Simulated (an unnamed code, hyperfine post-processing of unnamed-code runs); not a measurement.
# From spin density to shift: 39K in K3Mn2F7

A spin-polarised calculation (DFT, PBEsol+U, plane-wave PAW, default files (PAW set soft_2), collinear spin, scalar-relativistic; the unnamed code) with all Mn moments parallel (S = 2.5 each) puts a spin density ρ↑ − ρ↓ of -0.01492 e/Å³, counted along the moments, at one K nucleus (8 Mn through links of 90° (24)). Take g = 2, spin-only moments and Θ = 0 K (a pure Curie law); γ/2π of 39K is 1.9893 MHz/T.

**Task.** Find the contact field, the hyperfine constant and the contact shift at 330 K and 290 K, supposing that the crystal is a paramagnet with these local moments at both.

1. A spin density ρ_s carries a moment density μB ρ_s, and the contact field is B_c = (2μ₀/3) μB ρ_s. For 1 e/Å³ that is 7.769 T, so B_c = -0.1159 T.

2. With H = A S·I summed over the ions, A = γB_c/(2πS) = 1.9893 × −0.1159 / 2.5 = -0.0922 MHz.

3. In a field B0 the paramagnet reaches only a fraction of saturation, M/M_sat = g μB (S + 1) B0 / [3 k_B (T − Θ)]. At 330 K this is 4.7495e-03 per tesla, or 2.23 % at 4.7 T.

4. The shift is that fraction of B_c over B0, so B0 drops out: δ = -0.1159 × 4.7495e-03 × 10⁶ = -550 ppm at 330 K.

5. At 290 K it scales by (330 − Θ)/(290 − Θ) = 1.138, to -626 ppm.

6. The sign says that the spin at the nucleus is opposite to the Mn moments, as where spin polarisation outweighs delocalisation. Over this level and the 2 others of the session's ladder with the same moment and an open gap (any hybrids aside), the field runs from -0.195 to -0.0950 T. The flip reverses only 1 of the 5 nearest couplings; if all are alike and farther ones are small, Θ would be near -132 K, and at 330 K every shift would be 0.71 times the value at Θ = 0. Orbital and pseudocontact parts are not included.

Run time: 30 s on 4 threads of Arm Neoverse V1, shared host (unnamed code, SCF and fields at the nuclei, PBEsol+U, spin-polarised, K3Mn2F7, 12 atoms, k-mesh 7×7×7, cutoff 420 eV).

[Hosts, paths, dates, database ids (printed as entryN), source tags and the programs' standing remarks are cut or masked in the printed files.]
